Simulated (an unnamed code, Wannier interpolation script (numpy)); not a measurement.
**MnPt: Hall response at cheaper and tighter settings**

Cheaper and tighter settings are run for MnPt. Which results move, and what do they cost?

Method: PBEsol, plane waves, spinors with spin–orbit coupling; Wannier interpolation on the unnamed code's states.

Most raw output is cut from this account.

## (1) Starting point

Symmetry: P4/mmm, No. 123, tetragonal system. The conventional cell has a = 2.830 Å, b = 2.830 Å, c = 3.660 Å, α = 90.00°, β = 90.00°, γ = 90.00°. Nearest to Mn lie 8 Pt at 2.71 Å and 4 Mn at 2.83 Å. Pt has 8 Mn at 2.71 Å and 4 Pt at 2.83 Å nearest. Farther neighbours are not listed.

The cell is taken from the Crystallography Open Database. 

## (2) The state with spin–orbit coupling, the unnamed code

Without spin–orbit coupling the anomalous Hall conductivity of a collinear magnet vanishes, so the run uses two-component states. It also sets the energy scale for the windows of the Wannier step. With the coupling on, the direction of the moments lowers the symmetry and decides which components may be finite. A path through the zone is solved too, as a test for the model.

Starting order: parallel moments, majority spin along (0.00, 0.00, 1.00).

File input.yaml:

```yaml
crystal:
  lattice:
    - [2.83, 0.0, 0.0]
    - [0.0, 2.83, 0.0]
    - [0.0, 0.0, 3.66]
  atoms:
    - { symbol: Mn, position: [0.0, 0.0, 0.0], spin: 3.5, spin_axis: [0.0, 0.0, 1.0] }
    - { symbol: Pt, position: [0.5, 0.5, 0.5] }
kpoints:
  mp_grid: { grid: [6, 6, 5] }
  band_path:
    path:
      - [0.0, 0.0, 0.0]
      - [0.0, 0.5, 0.0]
      - [0.5, 0.5, 0.0]
      - [0.0, 0.0, 0.0]
      - [0.0, 0.0, 0.5]
      - [0.0, 0.5, 0.5]
    npoints: 15
scf:
  occupations: { method: fermi_dirac, width: 0.05 }
  n_extra_bands: 21
  max_iter: 120
hamiltonian:
  xc: pbesol
  pseudopotentials: { kind: nc_fr }
magnetization:
  noncollinear: true
  spin_orbit: true
basis:
  ecutwfc: 910.0
output:
  write_bands: true
  eigenvalues: true
checkpoint:
  write: ck
```

Launch:

```
$ dft run input.yaml --threads 2 --pin off --max-ram 5120MiB --backend cpu --events-out ev --progress --plain --runs-dir out
```

Elapsed: 49 s, on 2 threads of Arm Neoverse V2, shared host; peak memory 0.58 GiB; 95 s of CPU time.

This step gave:

| Property | Result |
| --- | --- |
| Fermi energy | 19.46 eV |
| magnetization | 4.100 μB |

The run ends ferromagnetic, in the typed pattern.

The cutoff lies under the one recommended for these potentials, to save time; total energies need not be converged at it.

## (3) Overlaps and projections

The dense sums are done on a tight-binding model made from this coarse mesh. The frozen window covers the Fermi energy, where the model has to be best; the outer window reaches high to give the trial orbitals states to project on.

Trial orbitals: Mn 4s, Mn 4p, Mn 3d, Pt 6s, Pt 6p and Pt 5d (36 spinor functions). The windows are counted from the Fermi energy of the run before: outer to 41.5 eV above it, frozen to 2.0 eV.

input.yaml, the sections that differ from step 2:

```yaml
kpoints:
  mp_grid: { grid: [6, 6, 5] }
checkpoint:
  read: ck
  post_process_only: true
output:
  wannier:
    kmesh: [4, 4, 3]
    projections:
      - { species: Mn, l: s, shell: 4 }
      - { species: Mn, l: p, shell: 4 }
      - { species: Mn, l: d, shell: 3 }
      - { species: Pt, l: s, shell: 6 }
      - { species: Pt, l: p, shell: 6 }
      - { species: Pt, l: d, shell: 5 }
    seedname: w
    disentanglement:
      window: [9.86, 61.0]
      frozen_window: [9.86, 21.46]
      conv_tol: 1.0e-07
      mix: 0.5
    minimise: true
    conv_tol: 1.0e-05
    max_iter: 1500
    write_tb: true
    ahc: { kmesh: [16, 16, 12], sigma_tolerance_s_per_cm: 50.0 }
# crystal, scf, hamiltonian, magnetization, basis: as in step 2
```

It took 1.9 min on 2 threads; peak memory 0.7 GiB.

Numbers from this step:

| Item | Value |
| --- | --- |
| gauge-invariant spread | 24.75 Å² |
| total spread | 31.01 Å² |
| line searches of the spread | 36 |
| subspace iterations | 138 |
| mean miss of frozen states between mesh points | 0.007090 eV |

The run warns that some states missed the solver's threshold; the test on the path below shows whether that reached the model.

## (4) Sums over the zone

The Berry curvature peaks sharply where spin–orbit coupling splits states near the Fermi energy, so the sum is repeated on finer meshes, and a temperature smooths the occupation step.

A script picks the subspace from the projections, lowers the spread by a short descent, and takes spin and orbital operators from the orthonormalised projections. Pairs of states closer than 0.02 eV are damped in the spin and orbital sums (the key broadening serves the optics alone). Meshes are rounded to multiples of the Wannier mesh, and the results are averaged over the point group, which imposes its zeros and equalities. The tops of the windows are set anew from the energies on the Wannier mesh. Vectors are given as (σ_yz, σ_zx, σ_xy). The axis is that of the majority spin, which the programs print as a positive magnetization (up less down electrons); the magnetic moment of electrons points against their spin, so papers that count along it give the other sign.

File berry.in:

```
seed = w
model = projections
fermi_energy = 19.45537
temperature = 300
threads = 2
electrons = 17
moments = 0.000 -0.000 3.438  -0.000 0.000 0.352
meshes = 16 16 12  36 36 27  56 56 42
reduce_mesh = true
outer_window = 9.86 60.92
frozen_window = 9.86 21.46
subspace_iterations = 15
spread_steps = 150
start = atomic
broadening = 0.2
plane = -0.5 -0.0 -0.5  1 0 0  0 0 1
plane_points = 61
node_window = 0.2
node_mesh = 14
tight_binding_limit = true
bands_file = bands.tsv
path = 0 0 0  0 0.5 0  0.5 0.5 0  0 0 0  0 0 0.5  0 0.5 0.5
check_window = 1.5
```

Launch:

```
$ python berry.py berry.in
```

Elapsed: 57 s, on 2 threads; peak memory 0.28 GiB; 96 s of CPU time.

Counting electrons on the dense mesh moves the Fermi energy by -38 meV from the typed one; the mesh and smearing of the self-consistent run and the miss of the model all enter. All sums of the script use the moved value.

The model follows the run's bands within 1.5 eV of the Fermi energy to 24 meV r.m.s. and 295 meV at worst, inside the 50 and 400 meV that were set as limits.

On the meshes from coarse to fine the Hall conductivity along the spin axis at 300 K reads -611, -680 and -648 S/cm. The last step changes it by about 5 %.

On the meshes from coarse to fine the spin Hall component z:xy at 300 K reads 564, 618 and 591 (hbar/e) S/cm. The last step changes it by about 5 %.

T = 300 K, mesh [56, 56, 42]. The anomalous Hall conductivity, xy by shift of the Fermi energy, zero at the neutral filling:

shift of the Fermi energy (eV), anomalous Hall conductivity, xy (S/cm) and a bar from the least value:
```
    -1.50       -578 ###################
    -1.35       -605 ###################
    -1.20       -712 ##################
    -1.05      -1567 ###########
    -0.95      -1900 ########
    -0.80      -2679 #
    -0.65      -2772 
    -0.50      -2694 #
    -0.35      -1703 #########
    -0.20       -991 ################
    -0.05       -614 ###################
     0.00       -648 ###################
     0.05       -722 ##################
     0.20       -858 #################
     0.35       -903 #################
     0.50       -975 ################
     0.65      -1129 ###############
     0.80      -1119 ###############
     0.95       -756 ##################
     1.05       -186 #######################
     1.20        225 ###########################
     1.35        608 ##############################
     1.50        141 ##########################
```

T = 300 K, mesh [56, 56, 42]. Spin Hall conductivity, z:xy against shift of the Fermi energy, zero at the neutral filling:

| shift of the Fermi energy (eV) | spin Hall conductivity, z:xy ((hbar/e) S/cm) |
| --- | --- |
| -1.50 | 46.6 |
| -1.35 | -19.4 |
| -1.20 | 190 |
| -1.05 | 608 |
| -0.95 | 1024 |
| -0.80 | 1412 |
| -0.65 | 1272 |
| -0.50 | 1257 |
| -0.35 | 820 |
| -0.20 | 600 |
| -0.05 | 632 |
| 0.00 | 591 |
| 0.05 | 516 |
| 0.20 | 372 |
| 0.35 | 298 |
| 0.50 | 226 |
| 0.65 | 197 |
| 0.80 | 257 |
| 0.95 | 380 |
| 1.05 | 431 |
| 1.20 | 503 |
| 1.35 | 512 |
| 1.50 | 364 |

## (5) Self-consistent run, the unnamed code

The chain is run anew with the cutoff, the self-consistent mesh, the Wannier mesh and the top of the frozen window raised together, so their effects aren't told apart.

Starting order: parallel moments, majority spin along (0.00, 0.00, 1.00).

input.yaml, the sections that differ from step 3:

```yaml
kpoints:
  mp_grid: { grid: [7, 7, 6] }
  band_path:
    path:
      - [0.0, 0.0, 0.0]
      - [0.0, 0.5, 0.0]
      - [0.5, 0.5, 0.0]
      - [0.0, 0.0, 0.0]
      - [0.0, 0.0, 0.5]
      - [0.0, 0.5, 0.5]
    npoints: 15
basis:
  ecutwfc: 1040.0
output:
  write_bands: true
  eigenvalues: true
checkpoint:
  write: ck
# crystal, scf, hamiltonian, magnetization: as in step 3
```

Launch:

```
$ dft run input.yaml --threads 2 --pin off --max-ram 5120MiB --backend cpu --events-out ev --progress --plain --runs-dir out
```

Elapsed: 59 s, on 2 threads; peak memory 0.67 GiB.

Numbers from this step:

```
Fermi energy  : 19.36 eV
magnetization : 4.232 μB
```

The run ends ferromagnetic, in the typed pattern.

Against the run before, the free energy moves by -283 meV an atom.

## (6) Wannier functions

The Wannier step is made anew for this run.

Trial orbitals: Mn 4s, Mn 4p, Mn 3d, Pt 6s, Pt 6p and Pt 5d (36 spinor functions). The windows are counted from the Fermi energy of the run before: outer to 41.5 eV above it, frozen to 3.0 eV.

input.yaml, the sections that differ from step 5:

```yaml
kpoints:
  mp_grid: { grid: [7, 7, 6] }
checkpoint:
  read: ck
  post_process_only: true
output:
  wannier:
    kmesh: [5, 5, 4]
    projections:
      - { species: Mn, l: s, shell: 4 }
      - { species: Mn, l: p, shell: 4 }
      - { species: Mn, l: d, shell: 3 }
      - { species: Pt, l: s, shell: 6 }
      - { species: Pt, l: p, shell: 6 }
      - { species: Pt, l: d, shell: 5 }
    seedname: w
    disentanglement:
      window: [9.85, 60.9]
      frozen_window: [9.85, 22.36]
      conv_tol: 1.0e-07
      mix: 1.0
    minimise: true
    conv_tol: 1.0e-05
    max_iter: 1500
    write_tb: true
    ahc: { kmesh: [15, 15, 12], sigma_tolerance_s_per_cm: 50.0 }
# crystal, scf, hamiltonian, magnetization, basis: as in step 5
```

Run time: 3 min. Hardware: 2 threads; peak memory 1.4 GiB; 5.9 min of CPU time.

Read from the output:

```yaml
gauge_invariant_spread: 25.88 Å²
total_spread: 32.39 Å²
line_searches_of_the_spread: 66
subspace_iterations: 103
mean_miss_of_frozen_states_between_mesh_points: 0.004271 eV
```

The run warns that some states missed the solver's threshold; the test on the path below shows whether that reached the model.

## (7) Berry-phase sums

The script again builds its own model from the overlaps and sums it.

File berry.in:

```
seed = w
model = projections
fermi_energy = 19.35653
temperature = 300
threads = 2
electrons = 17
moments = -0.000 -0.000 3.528  -0.000 -0.000 0.368
meshes = 15 15 12  35 35 28  55 55 44
reduce_mesh = true
outer_window = 9.85 60.82
frozen_window = 9.85 22.36
subspace_iterations = 15
spread_steps = 150
start = atomic
l_leaves_out = 2 5  # p shells of the metals
broadening = 0.05
plane = -0.0 -0.5 -0.5  0 1 0  0 0 1
plane_points = 61
node_window = 0.2
node_mesh = 14
tight_binding_limit = true
bands_file = bands.tsv
path = 0 0 0  0 0.5 0  0.5 0.5 0  0 0 0  0 0 0.5  0 0.5 0.5
check_window = 1.5
```

Launch:

```
$ python berry.py berry.in
```

The job ended after 63 s (2 threads; peak memory 0.43 GiB; 1.7 min of CPU time).

Counting electrons on the dense mesh moves the Fermi energy by +45 meV from the typed one; the mesh and smearing of the self-consistent run and the miss of the model all enter. All sums of the script use the moved value.

The model follows the run's bands within 1.5 eV of the Fermi energy to 16 meV r.m.s. and 160 meV at worst, inside the 50 and 400 meV that were set as limits.

On the meshes from coarse to fine the Hall conductivity along the spin axis at 300 K reads -746, -652 and -660 S/cm. The last step changes it by about 1 %.

On the meshes from coarse to fine the spin Hall component z:xy at 300 K reads 567, 612 and 608 (hbar/e) S/cm. The last step changes it by under 1 %, so at the Fermi energy the sum has settled for this model.

## (8) The state with spin–orbit coupling, the unnamed code

Starting order: parallel moments, majority spin along (0.00, 0.00, 1.00).

input.yaml, the sections that differ from step 6:

```yaml
kpoints:
  mp_grid: { grid: [9, 9, 7] }
  band_path:
    path:
      - [0.0, 0.0, 0.0]
      - [0.0, 0.5, 0.0]
      - [0.5, 0.5, 0.0]
      - [0.0, 0.0, 0.0]
      - [0.0, 0.0, 0.5]
      - [0.0, 0.5, 0.5]
    npoints: 15
basis:
  ecutwfc: 1310.0
output:
  write_bands: true
  eigenvalues: true
checkpoint:
  write: ck
# crystal, scf, hamiltonian, magnetization: as in step 6
```

Launch:

```
$ dft run input.yaml --threads 2 --pin off --max-ram 5120MiB --backend cpu --events-out ev --progress --plain --runs-dir out
```

Run time: 1.7 min. Hardware: 2 threads; peak memory 0.92 GiB.

Read from the output:

- Fermi energy: 19.40 eV
- magnetization: 4.158 μB

The run ends ferromagnetic, in the typed pattern.

Against the run before, the free energy moves by -53 meV an atom.

## (9) Overlaps and projections

Trial orbitals: Mn 4s, Mn 4p, Mn 3d, Pt 6s, Pt 6p and Pt 5d (36 spinor functions). The windows are counted from the Fermi energy of the run before: outer to 41.5 eV above it, frozen to 4.0 eV.

input.yaml, the sections that differ from step 8:

```yaml
kpoints:
  mp_grid: { grid: [9, 9, 7] }
checkpoint:
  read: ck
  post_process_only: true
output:
  wannier:
    kmesh: [6, 6, 5]
    projections:
      - { species: Mn, l: s, shell: 4 }
      - { species: Mn, l: p, shell: 4 }
      - { species: Mn, l: d, shell: 3 }
      - { species: Pt, l: s, shell: 6 }
      - { species: Pt, l: p, shell: 6 }
      - { species: Pt, l: d, shell: 5 }
    seedname: w
    disentanglement:
      window: [9.86, 60.94]
      frozen_window: [9.86, 23.4]
      conv_tol: 1.0e-07
      mix: 1.0
    minimise: true
    conv_tol: 1.0e-05
    max_iter: 1500
    write_tb: true
    ahc: { kmesh: [18, 18, 15], sigma_tolerance_s_per_cm: 25.0 }
# crystal, scf, hamiltonian, magnetization, basis: as in step 8
```

Run time: 6.4 min. Hardware: 2 threads; peak memory 3 GiB; 13 min of CPU time.

Read from the output:

```yaml
gauge_invariant_spread: 26.61 Å²
total_spread: 33.30 Å²
line_searches_of_the_spread: 39
subspace_iterations: 134
mean_miss_of_frozen_states_between_mesh_points: 0.003109 eV
```

The run warns that some states missed the solver's threshold; the test on the path below shows whether that reached the model.

## (10) Interpolation on dense meshes

File berry.in:

```
seed = w
model = projections
fermi_energy = 19.40261
temperature = 300
threads = 2
electrons = 17
moments = -0.000 -0.000 3.494  -0.000 -0.000 0.348
meshes = 18 18 15  36 36 30  54 54 45
reduce_mesh = true
outer_window = 9.86 60.90
frozen_window = 9.86 23.40
subspace_iterations = 15
spread_steps = 150
start = atomic
l_leaves_out = 2 5  # p shells of the metals
broadening = 0.1
plane = -0.5 -0.5 -0.0  1 0 0  0 1 0
plane_points = 61
node_window = 0.2
node_mesh = 14
tight_binding_limit = true
bands_file = bands.tsv
path = 0 0 0  0 0.5 0  0.5 0.5 0  0 0 0  0 0 0.5  0 0.5 0.5
check_window = 1.5
```

Launch:

```
$ python berry.py berry.in
```

Wall time 89 s (2 threads); peak memory 0.69 GiB; 2.3 min of CPU time.

The model follows the run's bands within 1.5 eV of the Fermi energy to 3.6 meV r.m.s. and 18 meV at worst, inside the 50 and 400 meV that were set as limits.

On the meshes from coarse to fine the Hall conductivity along the spin axis at 300 K reads -654, -699 and -675 S/cm. The last step changes it by about 4 %.

On the meshes from coarse to fine the spin Hall component z:xy at 300 K reads 598, 620 and 596 (hbar/e) S/cm. The last step changes it by about 4 %.

## (11) Trends

| run | Hall conductivity along the spin axis (S/cm) | spin Hall conductivity ((hbar/e) S/cm) | miss along the path near the Fermi energy, r.m.s. (eV) | core-minutes |
| --- | --- | --- | --- | --- |
| 910 eV, SCF 6×6×5, Wannier 4×4×3 | -648 | 591 | 0.0244 | 7.3 |
| 1040 eV, SCF 7×7×6, Wannier 5×5×4 | -660 | 608 | 0.0158 | 10 |
| 1310 eV, SCF 9×9×7, Wannier 6×6×5 | -675 | 596 | 0.00359 | 19 |

The runs together. The anomalous Hall conductivity by shift of the Fermi energy, zero at the neutral filling:

| shift of the Fermi energy (eV) | 910 eV, SCF 6×6×5, Wannier 4×4×3 (S/cm) | 1040 eV, SCF 7×7×6, Wannier 5×5×4 (S/cm) | 1310 eV, SCF 9×9×7, Wannier 6×6×5 (S/cm) |
| --- | --- | --- | --- |
| -1.50 | -578 | -634 | -761 |
| -1.40 | -835 | -452 | -725 |
| -1.35 | -605 | -192 | -411 |
| -1.25 | -272 | 55 | -234 |
| -1.20 | -712 | -42.2 | -509 |
| -1.10 | -1570 | -816 | -861 |
| -1.00 | -1625 | -1347 | -989 |
| -0.95 | -1900 | -1695 | -391 |
| -0.85 | -2564 | -2552 | -2288 |
| -0.75 | -2770 | -2774 | -2634 |
| -0.70 | -2835 | -2790 | -2680 |
| -0.60 | -2800 | -2691 | -2736 |
| -0.55 | -2794 | -2641 | -2480 |
| -0.45 | -2287 | -2205 | -2165 |
| -0.35 | -1703 | -1509 | -1633 |
| -0.30 | -1256 | -1175 | -1224 |
| -0.20 | -991 | -1056 | -1001 |
| -0.10 | -678 | -767 | -814 |
| -0.05 | -614 | -702 | -735 |
| 0.00 | -648 | -660 | -675 |
| 0.05 | -722 | -677 | -703 |
| 0.10 | -797 | -778 | -799 |
| 0.20 | -858 | -893 | -876 |
| 0.30 | -891 | -875 | -867 |
| 0.35 | -903 | -865 | -869 |
| 0.45 | -952 | -902 | -788 |
| 0.55 | -1037 | -962 | -921 |
| 0.60 | -1091 | -1010 | -980 |
| 0.70 | -1162 | -1013 | -989 |
| 0.75 | -1150 | -1025 | -996 |
| 0.85 | -1032 | -1019 | -922 |
| 0.95 | -756 | -714 | -646 |
| 1.00 | -484 | -480 | -500 |
| 1.10 | 133 | -139 | 135 |
| 1.20 | 225 | 106 | 256 |
| 1.25 | 403 | 387 | 436 |
| 1.35 | 608 | 630 | 570 |
| 1.40 | 496 | 630 | 409 |
| 1.50 | 141 | 414 | 155 |

## (12) Results

```json
{
 "Hall conductivity along the spin axis, 910 eV, SCF 6×6×5, Wannier 4×4×3": "-648 S/cm",
 "Hall conductivity along the spin axis, 1040 eV, SCF 7×7×6, Wannier 5×5×4": "-660 S/cm",
 "Hall conductivity along the spin axis, 1310 eV, SCF 9×9×7, Wannier 6×6×5": "-675 S/cm"
}
```

In words: From the first to the last of the runs compared the Hall conductivity along the spin axis goes from -648 to -675 S/cm, at 2.6 times the cost; the last two runs differ by about 15, less than the last mesh step of their own sums (25), so at the Fermi energy no effect of these settings is shown. The key l_leaves_out is set in some of the runs alone, so the orbital Hall values in their logs rest on different operators. The spin Hall value goes 591 → 608 → 596. The net moment goes 4.10 → 4.23 → 4.16 μB, and the miss along the path 24 → 16 → 3.6 meV. Only the intrinsic part is computed; wherever there are carriers, scattering adds side-jump and skew parts of either sign. The typed magnetic state was kept; it was not shown to be the lowest, and a real sample may order otherwise.

[Logs and program files are shortened in this print: banners, set-up blocks, solver, clock and traceback lines can be left out without a mark of their own.]

[Logs are printed without paths, hosts, clocks, repeated set-up lines and the standing remarks that a program may print on its own settings, such as how far it seeks lower states.]

[Hosts, paths, dates, database ids (printed as entryN), source tags and the programs' standing remarks are cut or masked in the printed files.]

[Where a cell is said to come from a database of computed structures, the database is the Materials Project.]

[Lattice constants of own cells that a recipe calls measured were typed without a cited source.]
